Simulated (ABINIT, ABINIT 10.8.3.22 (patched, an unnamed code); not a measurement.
**Ca2Si (Fm-3m): G0W0 on several meshes in ABINIT**

Wanted: mesh dependence and cost of G0W0 for Ca2Si (Fm-3m).

Method: LDA and many-body steps on it, plane waves, in ABINIT 10.8.3.22 (patched build).

## (1) Set-up

The structure is cubic, space group Fm-3m (No. 225). Conventional cell: a = 7.170 Å, b = 7.170 Å, c = 7.170 Å, α = 90.00°, β = 90.00°, γ = 90.00°. Nearest to Ca lie 4 Si at 3.10 Å. Si has 8 Ca at 3.10 Å nearest. Farther neighbours are not listed.

Coordinates:

```cif
data_structure
_symmetry_space_group_name_H-M 'P 1'
_symmetry_Int_Tables_number 1
_cell_length_a 5.0703
_cell_length_b 5.0703
_cell_length_c 5.0703
_cell_angle_alpha 60.000
_cell_angle_beta 60.000
_cell_angle_gamma 60.000
_cell_volume 92.17
loop_
_atom_site_label
_atom_site_type_symbol
_atom_site_fract_x
_atom_site_fract_y
_atom_site_fract_z
_atom_site_occupancy
Ca1 Ca 0.75000 0.75000 0.75000 1
Ca2 Ca 0.25000 0.25000 0.25000 1
Si3 Si 0.00000 0.00000 0.00000 1
```

The cell and positions are those that the Materials Project relaxed with its own functionals (PBE, PBE+U or r2SCAN), kept fixed.

## (2) Empty states on the mesh, 2×2×2 mesh, 177 bands

This step: ABINIT 10.8.3.22 (patched build); DFT, LDA, plane waves, norm-conserving pseudopotentials.

The sums over transitions need many empty states on a uniform mesh; this step solves for them.

File run.abi:

```
acell 3*1.0 Angstrom
rprim 
  -0.000000000000 3.585232820000 3.585232820000
  3.585232820000 -0.000000000000 3.585232820000
  3.585232820000 3.585232820000 -0.000000000000
ntypat 2
znucl 20 14
natom 3
typat 1 1 2
xred 
  0.750000000000 0.750000000000 0.750000000000
  0.250000000000 0.250000000000 0.250000000000
  0.000000000000 0.000000000000 0.000000000000
pp_dirpath "pseudos"
pseudos "Ca.upf, Si.upf"
ecut 30
ngkpt 2 2 2
nshiftk 1
shiftk 0 0 0
kptopt 1
chksymbreak 0
iscf -2
irdden 1
istwfk *1
nband 177
nbdbuf 16
tolwfr 1e-09
nstep 60
prtvol 0
indata_prefix "in"
outdata_prefix "out"
tmpdata_prefix "tmp"
```

The run is started by

```
> abinit run.abi > log
```

Numbers of over 12 decimals in the logs are rounded to 6 here.

The log of the run:

```text
.Version 10.8.3.22 of ABINIT. v10.8.2 released Aug 2026.

 Symmetries : space group Fm -3 m (#225); Bravais cF (face-center cubic)
[... echo of the input left out ...]
== DATASET  1 ==================================================================
-   mpi_nproc: 1, omp_nthreads: -1 (-1 if OMP is not activated)

--- !DatasetInfo
iteration_state: {dtset: 1, }
dimensions: {natom: 3, nkpt: 3, mband: 177, nsppol: 1, nspinor: 1, nspden: 1, mpw: 4910, }
cutoff_energies: {ecut:  30.0, pawecutdg:  -1.0, }
[...]
2.69423    2.71509    2.71509    2.71509    2.72810    2.72810    2.72810    2.75721
   2.75721    2.75721    2.78936    2.78936    2.78936    2.91275    2.91374    2.91685
   2.95397
 prteigrs : prtvol=0 or 1, do not print more k-points.

== END DATASET(S) ==============================================================
================================================================================

 -outvars: echo values of variables after computation  --------
            nband         177
             nkpt           3
          spgroup         225
 [... the other variables as echoed above ...]

 Calculation completed.
```

The job ended after 91 s (1 MPI rank of Arm Neoverse V1, shared host; peak memory 0.11 GiB).

This step gave:

* gap: 0.5089 eV
* k of the valence top: 0.5, 0.5, 0
* k of the conduction bottom: 0.5, 0.5, 0
* least direct gap: 0.5089 eV
* k points computed: 3
* lowest point of the top converged band, above the valence top: 69.7695 eV

On this mesh the gap is 0.509 eV.

The density comes from a self-consistent run that is not shown.

## (3) Screening, 2×2×2 mesh, 73 bands, screening to 114.3 eV

The RPA dielectric matrix is built and inverted for each q.

This step: RPA screening on LDA, plane waves, norm-conserving pseudopotentials.

Changes to run.abi since step 2:

```diff
@@ -21,10 +21,11 @@
 chksymbreak 0
-iscf -2
-irdden 1
 istwfk *1
-nband 177
-nbdbuf 16
-tolwfr 1e-09
-nstep 60
-prtvol 0
+occopt 1
+irdwfk 1
+optdriver 3
+nband 73
+ecuteps 4.2
+inclvkb 2
+awtr 1
+symchi 1
 indata_prefix "in"
```

The run is started by

```
> abinit run.abi > log
```

The log of the run:

```text
.Version 10.8.3.22 of ABINIT. v10.8.2 released Aug 2026.

 Symmetries : space group Fm -3 m (#225); Bravais cF (face-center cubic)
[... echo of the input left out ...]
== DATASET  1 ==================================================================
-   mpi_nproc: 1, omp_nthreads: -1 (-1 if OMP is not activated)

--- !DatasetInfo
iteration_state: {dtset: 1, }
dimensions: {natom: 3, nkpt: 3, mband: 73, nsppol: 1, nspinor: 1, nspden: 1, mpw: 4910, }
cutoff_energies: {ecut:  30.0, pawecutdg:  -1.0, }
electrons: {nelect:   2.40000000E+01, charge:   0.00000000E+00, occopt:   1.00000000E+00, tsmear:   1.00000000E-02, }

 SCREENING: Calculation of the susceptibility and dielectric matrices

 Based on a program developped by R.W. Godby, V. Olevano, G. Onida, and L. Reining.
 Incorporated in ABINIT by V. Olevano, G.-M. Rignanese, and M. Torrent.
.Using double precision arithmetic ; gwpc =  8

[... cell and pseudopotentials left out ...]
--------------------------------------------------------------------------------

 ==== K-mesh for the wavefunctions ====
 Number of points in the irreducible wedge :     3
[... list of points left out ...]
 Together with 48 symmetry operations and time-reversal symmetry
 yields     8 points in the full Brillouin Zone.

 ==== Q-mesh for the screening function ====
 Number of points in the irreducible wedge :     3
[... list of points left out ...]
 Together with 48 symmetry operations and time-reversal symmetry
 yields     8 points in the full Brillouin Zone.

 setmesh: FFT mesh size selected  =    32x   32x   32
          total number of points  =        32768

 vcoul_init : cutoff-mode = AUXILIARY_FUNCTION
 q-points for optical limit:   1
     1)      0.000010    0.000020    0.000030

- screening: taking advantage of time-reversal symmetry
- Maximum band index for partially occupied states nbvw = 12
- Remaining bands to be divided among processors   nbcw = 61
- Number of bands treated by each node ~61

 Number of electrons calculated from density =   24.0000; Expected =   24.0000
 average of density, n =  0.038586
 r_s =    1.8358
 omega_plasma =   18.9484 [eV]

 calculating chi0 at frequencies [eV] :
  1    0.000000E+00    0.000000E+00
  2    0.000000E+00    1.894837E+01

--------------------------------------------------------------------------------
  q-point number  1        q = ( 0.000000, 0.000000, 0.000000) [r.l.u.]
--------------------------------------------------------------------------------
[... chi0 elements left out ...]
 For q-point:  0.000010 0.000020 0.000030
  dielectric constant =  68.2898
  dielectric constant without local fields =  90.4104

  Average fulfillment of the sum rule on Im[epsilon] for q-point    1 :     58.82  [%]
[... wings left out ...]
  q-point number  2        q = ( 0.500000, 0.000000, 0.000000) [r.l.u.]
--------------------------------------------------------------------------------
[... chi0 elements left out ...]
  Average fulfillment of the sum rule on Im[epsilon] for q-point    2 :     65.09  [%]

 [... 1 further q-points ...]
```

Elapsed: 11 s, on 1 MPI rank; peak memory 0.21 GiB.

This step gave:

* ε∞ with local fields, on this mesh, along the program's q direction: 68.29
* the same without local fields: 90.41
* plasma frequency: 18.95 eV
* plane waves in the screening matrix: 259

Local fields lower ε∞ by 24 %. On a Γ-centred mesh this coarse the value itself is usually too large, while a short band sum pulls it down.

## (4) 2×2×2

The self-energy is evaluated for the states that the input lists, and the levels follow from it, in one-shot runs by the linearised quasiparticle equation.

This step: G0W0 on LDA, plane waves, norm-conserving pseudopotentials.

Changes to run.abi since step 3:

```diff
@@ -24,8 +24,17 @@
 irdwfk 1
-optdriver 3
+optdriver 4
 nband 73
+gwcalctyp 0
+ecutsigx 30
+symsigma 1
+nkptgw 2
+kptgw 
+  0.5000000000 0.5000000000 0.0000000000
+  0.0000000000 0.0000000000 0.0000000000
+bdgw 
+  11 14
+  10 15
 ecuteps 4.2
-inclvkb 2
-awtr 1
-symchi 1
+irdscr 1
+ppmodel 1
 indata_prefix "in"
```

The run is started by

```
> abinit run.abi > log
```

The log of the run:

```text
.Version 10.8.3.22 of ABINIT. v10.8.2 released Aug 2026.

 Symmetries : space group Fm -3 m (#225); Bravais cF (face-center cubic)
[... echo of the input left out ...]
== DATASET  1 ==================================================================
-   mpi_nproc: 1, omp_nthreads: -1 (-1 if OMP is not activated)

--- !DatasetInfo
iteration_state: {dtset: 1, }
dimensions: {natom: 3, nkpt: 3, mband: 73, nsppol: 1, nspinor: 1, nspden: 1, mpw: 4910, }
cutoff_energies: {ecut:  30.0, pawecutdg:  -1.0, }
electrons: {nelect:   2.40000000E+01, charge:   0.00000000E+00, occopt:   1.00000000E+00, tsmear:   1.00000000E-02, }

 SIGMA: Calculation of the GW corrections

 Based on a program developped by R.W. Godby, V. Olevano, G. Onida, and L. Reining.
 Incorporated in ABINIT by V. Olevano, G.-M. Rignanese, and M. Torrent.
.Using double precision arithmetic ; gwpc =  8

[... cell and pseudopotentials left out ...]
--------------------------------------------------------------------------------

 ==== K-mesh for the wavefunctions ====
 Number of points in the irreducible wedge :     3
[... list of points left out ...]
 Together with 48 symmetry operations and time-reversal symmetry
 yields     8 points in the full Brillouin Zone.

 ==== Q-mesh for screening function ====
 Number of points in the irreducible wedge :     3
[... list of points left out ...]
 Together with 48 symmetry operations and time-reversal symmetry
 yields     8 points in the full Brillouin Zone.

 vcoul_init : cutoff-mode = AUXILIARY_FUNCTION
 q-points for optical limit:   1
     1)      0.000010    0.000020    0.000030
 setmesh: FFT mesh size selected  =    48x   48x   48
          total number of points  =       110592

 Number of electrons calculated from density =   24.0000; Expected =   24.0000
 average of density, n =  0.038586
 r_s =    1.8358
 omega_plasma =   18.9484 [eV]

 === KS Band Gaps ===
  >>>> For spin  1
   Minimum direct gap =   0.5088 [eV], located at k-point      :   0.5000  0.5000  0.0000
   Fundamental gap    =   0.5088 [eV], Top of valence bands at :   0.5000  0.5000  0.0000
                                       Bottom of conduction at :   0.5000  0.5000  0.0000
 SIGMA fundamental parameters:
 PLASMON POLE MODEL  1
 number of plane-waves for SigmaX                 4909
 number of plane-waves for SigmaC and W            259
 number of plane-waves for wavefunctions          4909
 number of bands                                    73
 number of independent spin polarizations            1
 number of spinorial components                      1
 number of k-points in IBZ                           3
 number of q-points in IBZ                           3
 number of symmetry operations                      48
 number of k-points in BZ                            8
 number of q-points in BZ                            8
 number of frequencies for dSigma/dE                 9
 frequency step for dSigma/dE [eV]                0.25
 number of omega for Sigma on real axis              0
 max omega for Sigma on real axis  [eV]           0.00
 zcut for avoiding poles [eV]                     0.10

 EPSILON^-1 parameters (SCR file):
 dimension of the eps^-1 matrix on file            259
 dimension of the eps^-1 matrix used               259
 number of plane-waves for wavefunctions          4909
 number of bands                                    73
 number of q-points in IBZ                           3
 number of frequencies                               2
 number of real frequencies                          1
 number of imag frequencies                          1

 matrix elements of self-energy operator (all in [eV])

 Perturbative Calculation

--- !SelfEnergy_ee
iteration_state: {dtset: 1, }
kpoint     : [   0.500,    0.500,    0.000, ]
spin       : 1
KS_gap     :    0.509
QP_gap     :    1.096
Delta_QP_KS:    0.588
data: !SigmaeeData |
     Band     E0 <VxcDFT>   SigX SigC(E0)      Z dSigC/dE  Sig(E)    E-E0       E
       11   3.544  -9.945 -11.419   1.408   0.750  -0.333  -9.995  -0.050   3.494
       12   3.544  -9.945 -11.419   1.408   0.750  -0.333  -9.995  -0.050   3.494
       13   4.053  -8.148  -3.922  -3.531   0.774  -0.293  -7.610   0.537   4.591
       14   5.109 -10.552  -5.178  -3.981   0.763  -0.311  -9.489   1.063   6.172

--- !SelfEnergy_ee
iteration_state: {dtset: 1, }
kpoint     : [   0.000,    0.000,    0.000, ]
spin       : 1
KS_gap     :    2.037
QP_gap     :    2.148
Delta_QP_KS:    0.112
data: !SigmaeeData |
     Band     E0 <VxcDFT>   SigX SigC(E0)      Z dSigC/dE  Sig(E)    E-E0       E
       10   3.150 -10.302 -11.207   1.220   0.749  -0.335 -10.066   0.235   3.386
       11   3.150 -10.302 -11.207   1.220   0.749  -0.335 -10.066   0.235   3.386
       12   3.150 -10.302 -11.207   1.220   0.749  -0.335 -10.066   0.235   3.386
       13   5.187  -8.012  -3.754  -3.806   0.769  -0.301  -7.665   0.347   5.534
       14   5.307 -11.657  -5.687  -4.182   0.758  -0.319 -10.302   1.355   6.662
       15   5.307 -11.657  -5.687  -4.182   0.758  -0.319 -10.302   1.355   6.662

== END DATASET(S) ==============================================================
================================================================================

 -outvars: echo values of variables after computation  --------
           etotal      0.0000000000E+00
            nband          73
             nkpt           3
          spgroup         225
 [... the other variables as echoed above ...]

 Calculation completed.
```

The job ended after 11 s (1 MPI rank; peak memory 0.23 GiB).

This step gave:

- G0W0 gap on the points computed: 1.097 eV
- starting gap on the mesh: 0.5089 eV
- k of the valence top: 0.5, 0.5, 0
- k of the conduction bottom: 0.5, 0.5, 0
- Z at the valence top: 0.75
- Z at the conduction bottom: 0.774
- least direct G0W0 gap on the computed points: 1.097 eV

The gap on the mesh goes from 0.51 eV to 1.10 eV, a correction of +0.59 eV.

## (5) Empty states on the mesh, 4×4×4 mesh, 79 bands

This step: DFT, LDA, plane waves, norm-conserving pseudopotentials.

Changes to run.abi since step 4:

```diff
@@ -16,3 +16,3 @@
 ecut 30
-ngkpt 2 2 2
+ngkpt 4 4 4
 nshiftk 1
@@ -21,20 +21,10 @@
 chksymbreak 0
+iscf -2
+irdden 1
 istwfk *1
-occopt 1
-irdwfk 1
-optdriver 4
-nband 73
-gwcalctyp 0
-ecutsigx 30
-symsigma 1
-nkptgw 2
-kptgw 
-  0.5000000000 0.5000000000 0.0000000000
-  0.0000000000 0.0000000000 0.0000000000
-bdgw 
-  11 14
-  10 15
-ecuteps 4.2
-irdscr 1
-ppmodel 1
+nband 79
+nbdbuf 6
+tolwfr 1e-09
+nstep 60
+prtvol 0
 indata_prefix "in"
```

The run is started by

```
> abinit run.abi > log
```

The log of the run:

```text
.Version 10.8.3.22 of ABINIT. v10.8.2 released Aug 2026.

 Symmetries : space group Fm -3 m (#225); Bravais cF (face-center cubic)
[... echo of the input left out ...]
== DATASET  1 ==================================================================
-   mpi_nproc: 1, omp_nthreads: -1 (-1 if OMP is not activated)

--- !DatasetInfo
iteration_state: {dtset: 1, }
dimensions: {natom: 3, nkpt: 8, mband: 79, nsppol: 1, nspinor: 1, nspden: 1, mpw: 4910, }
cutoff_energies: {ecut:  30.0, pawecutdg:  -1.0, }
[...]
1.08840    1.09514    1.09514    1.09514    1.13280    1.20363    1.20363    1.20363
   1.23336    1.23336    1.23336    1.29885    1.29885    1.29885    1.35709    1.35709
   1.38327    1.38327    1.38327    1.46554    1.55713    1.55714    1.62735
 prteigrs : prtvol=0 or 1, do not print more k-points.

== END DATASET(S) ==============================================================
================================================================================

 -outvars: echo values of variables after computation  --------
            nband          79
             nkpt           8
          spgroup         225
 [... the other variables as echoed above ...]

 Calculation completed.
```

Elapsed: 73 s, on 1 MPI rank; peak memory 0.12 GiB.

This step gave:

* gap: 0.5089 eV
* k of the valence top: 0.5, 0.5, 0
* k of the conduction bottom: 0.5, 0.5, 0
* least direct gap: 0.5089 eV
* k points computed: 8
* lowest point of the top converged band, above the valence top: 34.10 eV

On this mesh the gap is 0.509 eV.

## (6) Screening, 4×4×4 mesh, 73 bands, screening to 114.3 eV

This step: RPA screening on LDA, plane waves, norm-conserving pseudopotentials.

Changes to run.abi since step 5:

```diff
@@ -21,10 +21,11 @@
 chksymbreak 0
-iscf -2
-irdden 1
 istwfk *1
-nband 79
-nbdbuf 6
-tolwfr 1e-09
-nstep 60
-prtvol 0
+occopt 1
+irdwfk 1
+optdriver 3
+nband 73
+ecuteps 4.2
+inclvkb 2
+awtr 1
+symchi 1
 indata_prefix "in"
```

The run is started by

```
> abinit run.abi > log
```

The log of the run:

```text
.Version 10.8.3.22 of ABINIT. v10.8.2 released Aug 2026.

 Symmetries : space group Fm -3 m (#225); Bravais cF (face-center cubic)
[... echo of the input left out ...]
== DATASET  1 ==================================================================
-   mpi_nproc: 1, omp_nthreads: -1 (-1 if OMP is not activated)

--- !DatasetInfo
iteration_state: {dtset: 1, }
dimensions: {natom: 3, nkpt: 8, mband: 73, nsppol: 1, nspinor: 1, nspden: 1, mpw: 4910, }
cutoff_energies: {ecut:  30.0, pawecutdg:  -1.0, }
electrons: {nelect:   2.40000000E+01, charge:   0.00000000E+00, occopt:   1.00000000E+00, tsmear:   1.00000000E-02, }

 SCREENING: Calculation of the susceptibility and dielectric matrices

 Based on a program developped by R.W. Godby, V. Olevano, G. Onida, and L. Reining.
 Incorporated in ABINIT by V. Olevano, G.-M. Rignanese, and M. Torrent.
.Using double precision arithmetic ; gwpc =  8

[... cell and pseudopotentials left out ...]
--------------------------------------------------------------------------------

 ==== K-mesh for the wavefunctions ====
 Number of points in the irreducible wedge :     8
[... list of points left out ...]
 Together with 48 symmetry operations and time-reversal symmetry
 yields    64 points in the full Brillouin Zone.

 ==== Q-mesh for the screening function ====
 Number of points in the irreducible wedge :     8
[... list of points left out ...]
 Together with 48 symmetry operations and time-reversal symmetry
 yields    64 points in the full Brillouin Zone.

 setmesh: FFT mesh size selected  =    32x   32x   32
          total number of points  =        32768

 vcoul_init : cutoff-mode = AUXILIARY_FUNCTION
 q-points for optical limit:   1
     1)      0.000010    0.000020    0.000030

- screening: taking advantage of time-reversal symmetry
- Maximum band index for partially occupied states nbvw = 12
- Remaining bands to be divided among processors   nbcw = 61
- Number of bands treated by each node ~61

 Number of electrons calculated from density =   24.0000; Expected =   24.0000
 average of density, n =  0.038586
 r_s =    1.8358
 omega_plasma =   18.9484 [eV]

 calculating chi0 at frequencies [eV] :
  1    0.000000E+00    0.000000E+00
  2    0.000000E+00    1.894837E+01

--------------------------------------------------------------------------------
  q-point number  1        q = ( 0.000000, 0.000000, 0.000000) [r.l.u.]
--------------------------------------------------------------------------------
[... chi0 elements left out ...]
 For q-point:  0.000010 0.000020 0.000030
  dielectric constant =  18.1576
  dielectric constant without local fields =  22.4608

  Average fulfillment of the sum rule on Im[epsilon] for q-point    1 :     59.05  [%]
[... wings left out ...]
  q-point number  2        q = ( 0.250000, 0.000000, 0.000000) [r.l.u.]
--------------------------------------------------------------------------------
[... chi0 elements left out ...]
  Average fulfillment of the sum rule on Im[epsilon] for q-point    2 :     69.84  [%]

 [... 6 further q-points ...]
```

The job ended after 1.8 min (1 MPI rank; peak memory 0.43 GiB).

Numbers from this step:

| Item | Value |
| --- | --- |
| ε∞ with local fields, on this mesh, along the program's q direction | 18.16 |
| the same without local fields | 22.46 |
| plasma frequency | 18.95 eV |
| plane waves in the screening matrix | 259 |

(Part 1 of 2 ends here.)

[Paths, hosts, dates, memory and timing lines, banners, echoed tables and standing remarks are left out of the program output.]

[Logs are printed without paths, hosts, clocks, repeated set-up lines and the standing remarks that a program may print on its own settings, such as how far it seeks lower states.]

[Runs of the session that timed out or met a known fault of the program may be left out.]

[Hosts, paths, dates, database ids (printed as entryN), source tags and the programs' standing remarks are cut or masked in the printed files.]

[G0W0 gaps are taken among the corrected bands and points alone; a level outside them can change the order at an edge.]

[Where the unnamed code stands beside ABINIT at settings called matched, ABINIT's density can come from a denser mesh and the files from another edition; pairs whose starting gaps differed by over 0.03 eV were left out, so agreement reads better than it is.]
